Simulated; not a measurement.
# The hydrogen interstitial H_i (bond centre, by Br) in Na3BrO (Pm-3m) at charge +1

Aim: the structure, spin and electronic states of H_i (bond centre, by Br) in Na3BrO (Pm-3m) with charge +1. The model is a cell of 60 host atoms with 1 H put in.

Calculated with an electronic-structure code; plane-wave PAW DFT, PBEsol; relaxation and single points of a defect supercell at fixed charge in a uniform background.

### 1. The starting structure

The cell holds 61 atoms: 36 Na, 12 Br, 12 O and 1 H. Its edges and angles: a = 10.156 Å, b = 12.847 Å, c = 9.084 Å, α = 90.0°, β = 90.0°, γ = 108.4°. It derives from Na3BrO (space group Pm-3m). Nearest the centre at fractional (0.750, 0.625, 0.375): H61 at 0.00 Å, Br57 at 1.60 Å, Na36 at 1.61 Å, Na32 at 2.78 Å, Na24 at 2.78 Å, Na52 at 2.78 Å, Na33 at 2.78 Å, O15 at 2.78 Å. The cell carries charge +1.

Structure file:

```xyz
61
Lattice="9.0841 4.5420 0.0000 -9.0841 9.0841 0.0000 0.0000 0.0000 9.0841" Properties=species:S:1:pos:R:3 pbc="T T T"
Na    0.0000    2.2710    2.2710
Na    4.5420    2.2710    2.2710
Na    4.5420    6.8130    2.2710
Na   -2.2710    4.5420    2.2710
Na    2.2710    4.5420    2.2710
Na    6.8130    4.5420    2.2710
Na   -2.2710    2.2710    0.0000
Na    2.2710    2.2710    0.0000
Na    2.2710    6.8130    0.0000
Br    0.0000    0.0000    0.0000
Br    0.0000    4.5420    0.0000
Br    4.5420    4.5420    0.0000
O    -2.2710    2.2710    2.2710
O     2.2710    2.2710    2.2710
O     2.2710    6.8130    2.2710
Na    0.0000    2.2710    6.8130
Na    4.5420    2.2710    6.8130
Na    4.5420    6.8130    6.8130
Na   -2.2710    4.5420    6.8130
Na    2.2710    4.5420    6.8130
Na    6.8130    4.5420    6.8130
Na   -2.2710    2.2710    4.5420
Na    2.2710    2.2710    4.5420
Na    2.2710    6.8130    4.5420
Br    0.0000    0.0000    4.5420
Br    0.0000    4.5420    4.5420
Br    4.5420    4.5420    4.5420
O    -2.2710    2.2710    6.8130
O     2.2710    2.2710    6.8130
O     2.2710    6.8130    6.8130
Na   -4.5420    6.8130    2.2710
Na    0.0000    6.8130    2.2710
Na    0.0000   11.3551    2.2710
Na   -6.8130    9.0841    2.2710
Na   -2.2710    9.0841    2.2710
Na    2.2710    9.0841    2.2710
Na   -6.8130    6.8130    0.0000
Na   -2.2710    6.8130    0.0000
Na   -2.2710   11.3551    0.0000
Br   -4.5420    4.5420    0.0000
Br   -4.5420    9.0841    0.0000
Br    0.0000    9.0841    0.0000
O    -6.8130    6.8130    2.2710
O    -2.2710    6.8130    2.2710
O    -2.2710   11.3551    2.2710
Na   -4.5420    6.8130    6.8130
Na    0.0000    6.8130    6.8130
Na    0.0000   11.3551    6.8130
Na   -6.8130    9.0841    6.8130
Na   -2.2710    9.0841    6.8130
Na    2.2710    9.0841    6.8130
Na   -6.8130    6.8130    4.5420
Na   -2.2710    6.8130    4.5420
Na   -2.2710   11.3551    4.5420
Br   -4.5420    4.5420    4.5420
Br   -4.5420    9.0841    4.5420
Br    0.0000    9.0841    4.5420
O    -6.8130    6.8130    6.8130
O    -2.2710    6.8130    6.8130
O    -2.2710   11.3551    6.8130
H     1.1336    9.0841    3.4084
```

Known beforehand: the electronic dielectric constant, 3.26, and the static one, 9.40, from a response run on this crystal (DFPT, PBEsol) at that run's own cell.

The cell's shortest repeat is 9.1 Å.

### 2. Relaxation, PBEsol

Each atom starts 0.05 Å or so off its site in a random direction. Forces are taken at one point at (¼, ¼, ¼). The cell holds 1 electron fewer than the neutral one, with a uniform background that keeps it neutral on the whole.

qp1.relax/input.yaml reads:

```yaml
crystal:
  lattice:
    - [9.08406599, 4.54203299, 0.0]
    - [-4.54203299, 4.54203299, 0.0]
    - [0.0, 0.0, 4.54203299]
  atoms:
    - { symbol: Na, position: [0.16666667, 0.33333333, 0.5] }
    - { symbol: Na, position: [0.5, 0.0, 0.5] }
    - { symbol: Na, position: [0.83333333, 0.66666667, 0.5] }
    - { symbol: Na, position: [0.16666667, 0.83333333, 0.5] }
    - { symbol: Na, position: [0.5, 0.5, 0.5] }
    - { symbol: Na, position: [0.83333333, 0.16666667, 0.5] }
    - { symbol: Na, position: [0.0, 0.5, 0.0] }
    - { symbol: Na, position: [0.33333333, 0.16666667, 0.0] }
    - { symbol: Na, position: [0.66666667, 0.83333333, 0.0] }
    - { symbol: Br, position: [0.0, 0.0, 0.0] }
    - { symbol: Br, position: [0.33333333, 0.66666667, 0.0] }
    - { symbol: Br, position: [0.66666667, 0.33333333, 0.0] }
    - { symbol: O, position: [0.0, 0.5, 0.5] }
    - { symbol: O, position: [0.33333333, 0.16666667, 0.5] }
    - { symbol: O, position: [0.66666667, 0.83333333, 0.5] }
  supercell: [1, 2, 2]
  defects:
    - { interstitial: { symbol: H, position: [0.749859, 0.62507, 0.375211] } }
total_charge: 1
basis:
  ecutwfc: 420
  xc_grid: 2
hamiltonian:
  xc: pbesol
kpoints:
  mp_grid: { grid: [1, 1, 1], shift: [0.25, 0.25, 0.25] }
scf:
  occupations: { method: fixed }
  max_iter: 80
output:
  forces: true
  charged_corrections: { epsilon: 3.26, static_epsilon: 9.4 }
relax:
  f_tol: 0.02
  max_steps: 80
  random_displacement: { amplitude: 0.05, seed: 885 }
checkpoint:
  write: "../qp1.relax.run"
  compress: false
  write_wavefunctions: true
  write_every: 100000
```

The run is started by

```bash
> dft run input.yaml --threads 4 --pin off --max-ram 7536MiB --backend cpu --events-out ev --progress --plain --runs-dir out
```

Numbers of over 12 decimals in the logs are rounded to 6 here.

Output:

```text
[... repeated set-up lines and file paths are left out, and long positions are rounded to six places ...]
Engine: dft, aarch64-unknown-linux-gnu
Pseudopotentials: kind: paw
Pseudopotential: Na, paw, valence charge 9, recommended cutoff 420 eV (normal), Na.paw
Pseudopotential: Br, paw, valence charge 7, recommended cutoff 420 eV (normal), Br.paw
Pseudopotential: O, paw, valence charge 6, recommended cutoff 420 eV (normal), O.paw
Pseudopotential: H, paw, valence charge 1, recommended cutoff 420 eV (normal), H.paw
Functional definition: PBEsol
  exchange = pbesol_x
  correlation = pbesol_c
Crystal: 61 atoms, lattice volume = 1124.429 Å³
Basis set: ecut = 420 eV, 22007 PW (Γ), exchange–correlation on 144×180×128 points (8 copies of the dense FFT grid, shifted against one another)
Bands: 301, of which v1, the nominal top of the filled ones, is band 240 counted from 1 (239 counted from 0)
Symmetry: 1 space group operations
k-points: 1
Non-local potential: Na, projectors of the file, l = 0: 3, l = 1: 2, l = 2: 1
Non-local potential: Br, projectors of the file, l = 0: 2, l = 1: 2, l = 2: 2
Non-local potential: O, projectors of the file, l = 0: 2, l = 1: 2, l = 2: 1
Non-local potential: H, projectors of the file, l = 0: 2, l = 1: 1
PAW form: soft (Blöchl's): semilocal exchange-correlation on the pseudo side does not see the compensation charge
PAW frozen core: Na, regenerated for the run's functional, and the local potential with it (the file was generated under x = pbe(κ = 0.804, μ = 0.219515), c = pbe(β = 0.066725))
PAW frozen core: Br, regenerated for the run's functional, and the local potential with it (the file was generated under x = pbe(κ = 0.804, μ = 0.219515), c = pbe(β = 0.066725))
PAW frozen core: O, regenerated for the run's functional, and the local potential with it (the file was generated under x = pbe(κ = 0.804, μ = 0.219515), c = pbe(β = 0.066725))
PAW one-centre angular grid: Na, 110 points (default); XC on 64 Gauss nodes
PAW one-centre angular grid: Br, 110 points (default); XC on 64 Gauss nodes
PAW one-centre angular grid: O, 110 points (default); XC on 64 Gauss nodes
PAW one-centre angular grid: H, 110 points (default); XC on 64 Gauss nodes
Initial density: superposition of atomic densities (neutral atoms scaled as one to the charged cell's electrons: chi_scale 0, normalization atom), corrected by the library's trained network
Initial wavefunctions: pseudopotential atomic-orbital guess
Functional: x = pbesol(κ = 0.804, μ = 0.123457), c = pbesol(β = 0.046)
SCF iter   1: F=—  HF=-92768.366539 eV  |F-HF|=—  |Δ(HF+E_count)|=         —  Δρ=6.83e-3  dr2=1.18e0  ethr=1.77e-3  ⟨swp⟩=5.0  Hψ=871  notcnv=0  defer=59
preconditioner: auto → Resta (q_TF=auto, 2.367 Å⁻¹)  ε∞=3.0  [insulator: Δε(μ)=1.591 eV  Ē_g=10.898 eV  n_scr=252 (ndim 8)  ℏωp=15.3 eV  f_vac=0.013  ε∞_Penn≈3.0]
SCF iter   2: F=—  HF=-92768.004214 eV  |F-HF|=—  |Δ(HF+E_count)|=   3.62e-1  Δρ=2.74e-3  dr2=2.06e-1  ethr=2.46e-4  ⟨swp⟩=3.0  Hψ=419  notcnv=0  defer=59
SCF iter   3: F=—  HF=-92767.939947 eV  |F-HF|=—  |Δ(HF+E_count)|=   6.43e-2  Δρ=2.33e-3  dr2=6.74e-2  ethr=4.30e-5  ⟨swp⟩=3.0  Hψ=528  notcnv=0  defer=59
SCF iter   4: F=—  HF=-92767.929434 eV  |F-HF|=—  |Δ(HF+E_count)|=   1.05e-2  Δρ=1.26e-3  dr2=2.11e-2  ethr=1.40e-5  ⟨swp⟩=2.0  Hψ=342  notcnv=0  defer=59
SCF iter   5: F=—  HF=-92767.926074 eV  |F-HF|=—  |Δ(HF+E_count)|=   3.36e-3  Δρ=5.98e-4  dr2=5.02e-3  ethr=4.40e-6  ⟨swp⟩=2.0  Hψ=342  notcnv=0  defer=59
SCF iter   6: F=—  HF=-92767.923961 eV  |F-HF|=—  |Δ(HF+E_count)|=   2.11e-3  Δρ=2.13e-4  dr2=6.84e-4  ethr=1.05e-6  ⟨swp⟩=2.0  Hψ=380  notcnv=0  defer=59
SCF iter   7: F=—  HF=-92767.923908 eV  |F-HF|=—  |Δ(HF+E_count)|=   5.30e-5  Δρ=6.41e-5  dr2=5.19e-5  ethr=1.42e-7  ⟨swp⟩=2.0  Hψ=322  notcnv=0  defer=59
SCF iter   8: F=—  HF=-92767.923920 eV  |F-HF|=—  |Δ(HF+E_count)|=   1.25e-5  Δρ=5.39e-5  dr2=3.51e-5  ethr=2.08e-9  ⟨swp⟩=5.0  Hψ=930  notcnv=0
SCF iter   9: F=-92767.923917 eV  HF=-92767.923916 eV  |F-HF|=4.05e-7  |Δ(HF+E_count)|=   3.54e-6  Δρ=1.15e-5  dr2=1.29e-6  ethr=2.08e-9  ⟨swp⟩=2.0  Hψ=773  notcnv=0
SCF 1 converged in 9 iterations: F = -92767.923917 eV  dr2 = 1.29e-6
  greatest PAW one-centre occupation: 1.000 electrons in one spin orbital (limit 2), on the Na atom at site 35 (counted from 0), in its partial waves of l = 1
relax step   1: F+E_penalty+E_count = -92767.92391684 eV  Δ(F+E_penalty+E_count) = +0.000e0 eV  max|allowed force component| = 2.249e0 eV/Å  Δτ_max = 0.0000 Å  (9 SCF iters, dr2 threshold 1.00e-5 eV, accepted)
[... the SCF cycles and remarks between the steps are left out from here to the last step ...]
relax step   2: F+E_penalty+E_count = -92768.87856751 eV  Δ(F+E_penalty+E_count) = -9.547e-1 eV  max|allowed force component| = 1.470e0 eV/Å  Δτ_max = 0.1946 Å  (7 SCF iters, dr2 threshold 1.00e-4 eV, accepted)
relax step   3: F+E_penalty+E_count = -92769.29667114 eV  Δ(F+E_penalty+E_count) = -4.181e-1 eV  max|allowed force component| = 3.682e-1 eV/Å  Δτ_max = 0.1921 Å  (6 SCF iters, dr2 threshold 1.00e-4 eV, accepted)
relax step   4: F+E_penalty+E_count = -92769.39887960 eV  Δ(F+E_penalty+E_count) = -1.022e-1 eV  max|allowed force component| = 3.514e-1 eV/Å  Δτ_max = 0.1986 Å  (7 SCF iters, dr2 threshold 8.51e-6 eV, accepted)
relax step   5: F+E_penalty+E_count = -92769.50269611 eV  Δ(F+E_penalty+E_count) = -1.038e-1 eV  max|allowed force component| = 4.328e-1 eV/Å  Δτ_max = 0.1959 Å  (7 SCF iters, dr2 threshold 7.75e-6 eV, accepted)
relax step   6: F+E_penalty+E_count = -92769.64223073 eV  Δ(F+E_penalty+E_count) = -1.395e-1 eV  max|allowed force component| = 4.646e-1 eV/Å  Δτ_max = 0.1956 Å  (6 SCF iters, dr2 threshold 1.00e-4 eV, accepted)
relax step   7: F+E_penalty+E_count = -92769.85726281 eV  Δ(F+E_penalty+E_count) = -2.150e-1 eV  max|allowed force component| = 7.344e-1 eV/Å  Δτ_max = 0.1906 Å  (6 SCF iters, dr2 threshold 1.00e-4 eV, accepted)
relax step   8: F+E_penalty+E_count = -92770.23587099 eV  Δ(F+E_penalty+E_count) = -3.786e-1 eV  max|allowed force component| = 1.325e0 eV/Å  Δτ_max = 0.1999 Å  (6 SCF iters, dr2 threshold 1.00e-4 eV, accepted)
relax step   9: F+E_penalty+E_count = -92771.00397709 eV  Δ(F+E_penalty+E_count) = -7.681e-1 eV  max|allowed force component| = 2.042e0 eV/Å  Δτ_max = 0.1948 Å  (6 SCF iters, dr2 threshold 1.00e-4 eV, accepted)
relax step  10: F+E_penalty+E_count = -92771.92263922 eV  Δ(F+E_penalty+E_count) = -9.187e-1 eV  max|allowed force component| = 1.178e0 eV/Å  Δτ_max = 0.1950 Å  (7 SCF iters, dr2 threshold 1.00e-4 eV, accepted)
relax step  11: F+E_penalty+E_count = -92771.98546886 eV  Δ(F+E_penalty+E_count) = -6.283e-2 eV  max|allowed force component| = 3.812e0 eV/Å  Δτ_max = 0.1950 Å  (6 SCF iters, dr2 threshold 1.00e-4 eV, accepted)
relax step  12: F+E_penalty+E_count = -92772.39184411 eV  Δ(F+E_penalty+E_count) = -4.064e-1 eV  max|allowed force component| = 4.732e-1 eV/Å  Δτ_max = 0.1906 Å  (6 SCF iters, dr2 threshold 1.00e-4 eV, accepted)
relax step  13: F+E_penalty+E_count = -92772.48341872 eV  Δ(F+E_penalty+E_count) = -9.157e-2 eV  max|allowed force component| = 2.498e-1 eV/Å  Δτ_max = 0.1953 Å  (6 SCF iters, dr2 threshold 1.40e-5 eV, accepted)
relax step  14: F+E_penalty+E_count = -92772.51404946 eV  Δ(F+E_penalty+E_count) = -3.063e-2 eV  max|allowed force component| = 9.766e-2 eV/Å  Δτ_max = 0.1827 Å  (7 SCF iters, dr2 threshold 3.90e-6 eV, accepted)
relax step  15: F+E_penalty+E_count = -92772.52351106 eV  Δ(F+E_penalty+E_count) = -9.462e-3 eV  max|allowed force component| = 2.846e-2 eV/Å  Δτ_max = 0.0406 Å  (6 SCF iters, dr2 threshold 1.46e-6 eV, accepted)
SCF iter   1: F=—  HF=-92772.525857 eV  |F-HF|=—  |Δ(HF+E_count)|=         —  Δρ=3.99e-4  dr2=1.20e-3  ethr=2.29e-6  ⟨swp⟩=5.0  Hψ=611  notcnv=0  defer=59
SCF iter   2: F=—  HF=-92772.525441 eV  |F-HF|=—  |Δ(HF+E_count)|=   4.15e-4  Δρ=1.98e-4  dr2=2.80e-4  ethr=2.50e-7  ⟨swp⟩=3.0  Hψ=526  notcnv=0  defer=59
SCF iter   3: F=—  HF=-92772.525338 eV  |F-HF|=—  |Δ(HF+E_count)|=   1.03e-4  Δρ=6.59e-5  dr2=4.77e-5  ethr=5.84e-8  ⟨swp⟩=2.0  Hψ=448  notcnv=0  defer=57
SCF iter   4: F=—  HF=-92772.524112 eV  |F-HF|=—  |Δ(HF+E_count)|=   1.23e-3  Δρ=2.84e-5  dr2=8.50e-6  ethr=9.95e-9  ⟨swp⟩=2.0  Hψ=482  notcnv=0  defer=57
SCF iter   5: F=—  HF=-92772.524111 eV  |F-HF|=—  |Δ(HF+E_count)|=   1.01e-6  Δρ=7.75e-6  dr2=5.78e-7  ethr=1.77e-9  ⟨swp⟩=2.0  Hψ=323  notcnv=0  defer=57
SCF iter   6: F=—  HF=-92772.524111 eV  |F-HF|=—  |Δ(HF+E_count)|=   2.20e-7  Δρ=5.79e-6  dr2=3.49e-7  ethr=2.08e-11  ⟨swp⟩=5.0  Hψ=882  notcnv=0
SCF iter   7: F=-92772.524111 eV  HF=-92772.524111 eV  |F-HF|=5.38e-10  |Δ(HF+E_count)|=   4.28e-8  Δρ=9.40e-7  dr2=8.69e-9  ethr=2.08e-11  ⟨swp⟩=3.0  Hψ=885  notcnv=0
SCF 16 converged in 7 iterations: F = -92772.524111 eV  dr2 = 8.69e-9
relax step  16: F+E_penalty+E_count = -92772.52411133 eV  Δ(F+E_penalty+E_count) = -6.003e-4 eV  max|allowed force component| = 9.135e-3 eV/Å  Δτ_max = 0.0103 Å  (7 SCF iters, accepted)
NSCF: frozen V_eff on 1 k-points
the band table was solved once a step of the walk had ended and its energy, with any forces and stress, was formed, with the checks that follow a solve (1271 applications of the Hamiltonian). They found nothing against the state; [...]
SCF converged after 7 iterations
Free energy (F): -92772.524111 eV
Harris-Foulkes:  -92772.524111 eV  (|F-HF|=5.38e-10)
Internal energy: -92772.524111 eV  (E = F + TS)
E sigma→0 (E₀):  -92772.524111 eV
Fermi energy:    3.553853 eV
--- Per-component energies (eV) ---
  E_band       = -7597.947376
  E_kinetic    = 8073.964116
  E_local      = -53967.499219  (includes V_loc(G=0)·N_el)
  E_nonlocal   = 5605.753605
  E_hartree    = 19420.802718
  E_xc         = -5423.374927
  E_vxc        = -4193.218170  (∫ρ·V_xc dr)
  E_paw        = -37378.423962  (= ΣΔE_a)
  E_vpaw       = -1958.575142  (= ΣTr[D̂ρ^β])
  E_aug_tail   = 0.026827  (compensation charges beyond the density's cutoff)
  E_ewald      = -29107.272944
  E_core_change = 3.499675  (= ΣΔE_core)
  E_smearing   = -0.000000  (= −TS)
  E_closure    = 0.000000  (closes the sum)
  E_deformation_potential = 11.438011  (in the stress; not in F)
  Σ components = -92772.524111   (vs F -92772.524111, Δ=0.00e0)
--- Forces (eV/Å), atoms counted from 1 ---
  atom   1  Na    -0.00100807     0.00510827     0.00015861
  atom   2  Na    -0.00170447     0.00432236     0.00076219
  [... 12 atoms left out ...]
  atom  15  O     -0.00021923     0.00485631    -0.00010281
  [... 8 atoms left out ...]
  atom  24  Na     0.00021201    -0.00123568    -0.00002256
  [... 7 atoms left out ...]
  atom  32  Na     0.00127794    -0.00376286     0.00005802
  atom  33  Na    -0.00233327     0.00045311    -0.00017223
  [... 2 atoms left out ...]
  atom  36  Na     0.00185132    -0.00648162     0.00003589
  [... 6 atoms left out ...]
  atom  43  O     -0.00337574    -0.00136422     0.00061295
  [... 7 atoms left out ...]
  atom  51  Na     0.00181098    -0.00377813    -0.00094826
  atom  52  Na     0.00085915    -0.00121048     0.00308740
  [... 4 atoms left out ...]
  atom  57  Br     0.00281852     0.00747140    -0.00421751
  [... 3 atoms left out ...]
  atom  61  H      0.00187867     0.00179319    -0.00114757
  max |Σ_I F_I| component: 6.41e-5 eV/Å
--- Charged-cell corrections in eV (Makov–Payne, q = +1.000 e, ε = 9.400) ---
  F (periodic)     = -92772.524111  (uncorrected; the corrections below are reported, never added to it)
  E_corr1          = +0.204511  (monopole, q²α_M/2εL)
  F Makov-Payne    = -92772.319600  (F + E_corr1; no measured alignment; for a localised charge, not one spread in a band: unchecked)
  no potential alignment in this run, which stands beside a crystal: run the host's input off dft write-host-input, and read the two finished runs by dft place-levels (neither reads a slab, a wire or a sheet, whose cell leaves a vacuum)
--- Band table (eV) ---
  k-point 0: bands = ["-46.9300", "-46.9078", "-46.8711", "-46.8686", [... 293 left out ...] "11.2628", "11.2801", "11.3157", "11.3353"]
--- Relaxed structure (16 steps of the walk, 16 accepted, 0 SCFs on fresh bases) ---
  F+E_penalty+E_count = -92772.52411133 eV   max|allowed force component| = 9.135e-3 eV/Å
  atoms:
    - { symbol: Na, position: [0.162007, 0.165992, 0.250334] }
    - { symbol: Na, position: [0.493345, 0.000694, 0.253621] }
    [... 12 atoms left out ...]
    - { symbol: O, position: [0.660007, 0.408164, 0.248319] }
    [... 8 atoms left out ...]
    - { symbol: Na, position: [0.665463, 0.414132, 0.499211] }
    [... 7 atoms left out ...]
    - { symbol: Na, position: [0.499216, 0.496926, 0.251516] }
    - { symbol: Na, position: [0.825331, 0.849788, 0.234409] }
    [... 2 atoms left out ...]
    - { symbol: Na, position: [0.827848, 0.561532, 0.234240] }
    [... 6 atoms left out ...]
    - { symbol: O, position: [-0.007253, 0.747047, 0.256392] }
    [... 7 atoms left out ...]
    - { symbol: Na, position: [0.832267, 0.581559, 0.750700] }
    - { symbol: Na, position: [0.021183, 0.754464, 0.522956] }
    [... 4 atoms left out ...]
    - { symbol: Br, position: [0.696967, 0.673631, 0.477030] }
    [... 3 atoms left out ...]
    - { symbol: H, position: [0.909763, 0.726695, 0.318524] }
```

Wall time 3.4 min (4 threads of Arm Neoverse V2, shared host); peak memory 2 GiB.

The steps of the relaxation:

| step | energy less that of the first step (eV) | largest force component (eV/Å) |
| --- | --- | --- |
| 1 | 0.0000 | 2.2486 |
| 2 | -0.9547 | 1.4699 |
| 3 | -1.3728 | 0.3682 |
| 4 | -1.4750 | 0.3514 |
| 5 | -1.5788 | 0.4328 |
| 6 | -1.7183 | 0.4646 |
| 7 | -1.9333 | 0.7344 |
| 8 | -2.3120 | 1.3247 |
| 9 | -3.0801 | 2.0418 |
| 10 | -3.9987 | 1.1783 |
| 11 | -4.0616 | 3.8120 |
| 12 | -4.4679 | 0.4732 |
| 13 | -4.5595 | 0.2498 |
| 14 | -4.5901 | 0.0977 |
| 15 | -4.5996 | 0.0285 |
| 16 | -4.6002 | 0.0091 |

The atoms that moved most (Å, from the sites as typed, ahead of the random displacement, the mean shift of all atoms taken out):

| atom | dx | dy | dz | length |
| --- | --- | --- | --- | --- |
| H61 | 0.529 | 1.644 | -0.514 | 1.802 |
| Br57 | 0.212 | 0.196 | -0.208 | 0.355 |
| Na36 | 0.148 | -0.228 | -0.143 | 0.307 |
| Na52 | 0.152 | 0.132 | 0.209 | 0.290 |
| Na33 | -0.222 | 0.108 | -0.141 | 0.285 |
| Br41 | -0.097 | -0.128 | 0.122 | 0.202 |
| Na9 | -0.002 | -0.154 | -0.021 | 0.155 |
| Na39 | -0.141 | -0.024 | -0.019 | 0.144 |

The largest force component ends at 0.0091 eV/Å, within the tolerance of 0.02 eV/Å. The energy fell by 4.60 eV, counted from the randomly displaced start.

Neighbours of H61 at the end:

| atom | distance (Å) |
| --- | --- |
| O43 | 0.979 |
| Na52 | 2.145 |
| Na36 | 2.160 |
| Na33 | 2.163 |
| Br57 | 2.505 |
| Na37 | 3.010 |
| Na34 | 3.049 |
| Na31 | 3.083 |

Among the atoms that came to bonding distance: O43–H61 0.98 Å (from 2.78).

[end of part 1 of 2]

[Logs are printed without paths, hosts, clocks, repeated set-up lines and the standing remarks that a program may print on its own settings, such as how far it seeks lower states.]

[Hosts, paths, dates, database ids (printed as entryN), source tags and the programs' standing remarks are cut or masked in the printed files.]

[A defect's name tells the site on which it was built; relaxed atoms can leave that site.]

[For some hosts the program warned that the k-mesh of the response run may be too coarse for force constants and the static dielectric constant; such warnings are not shown here.]
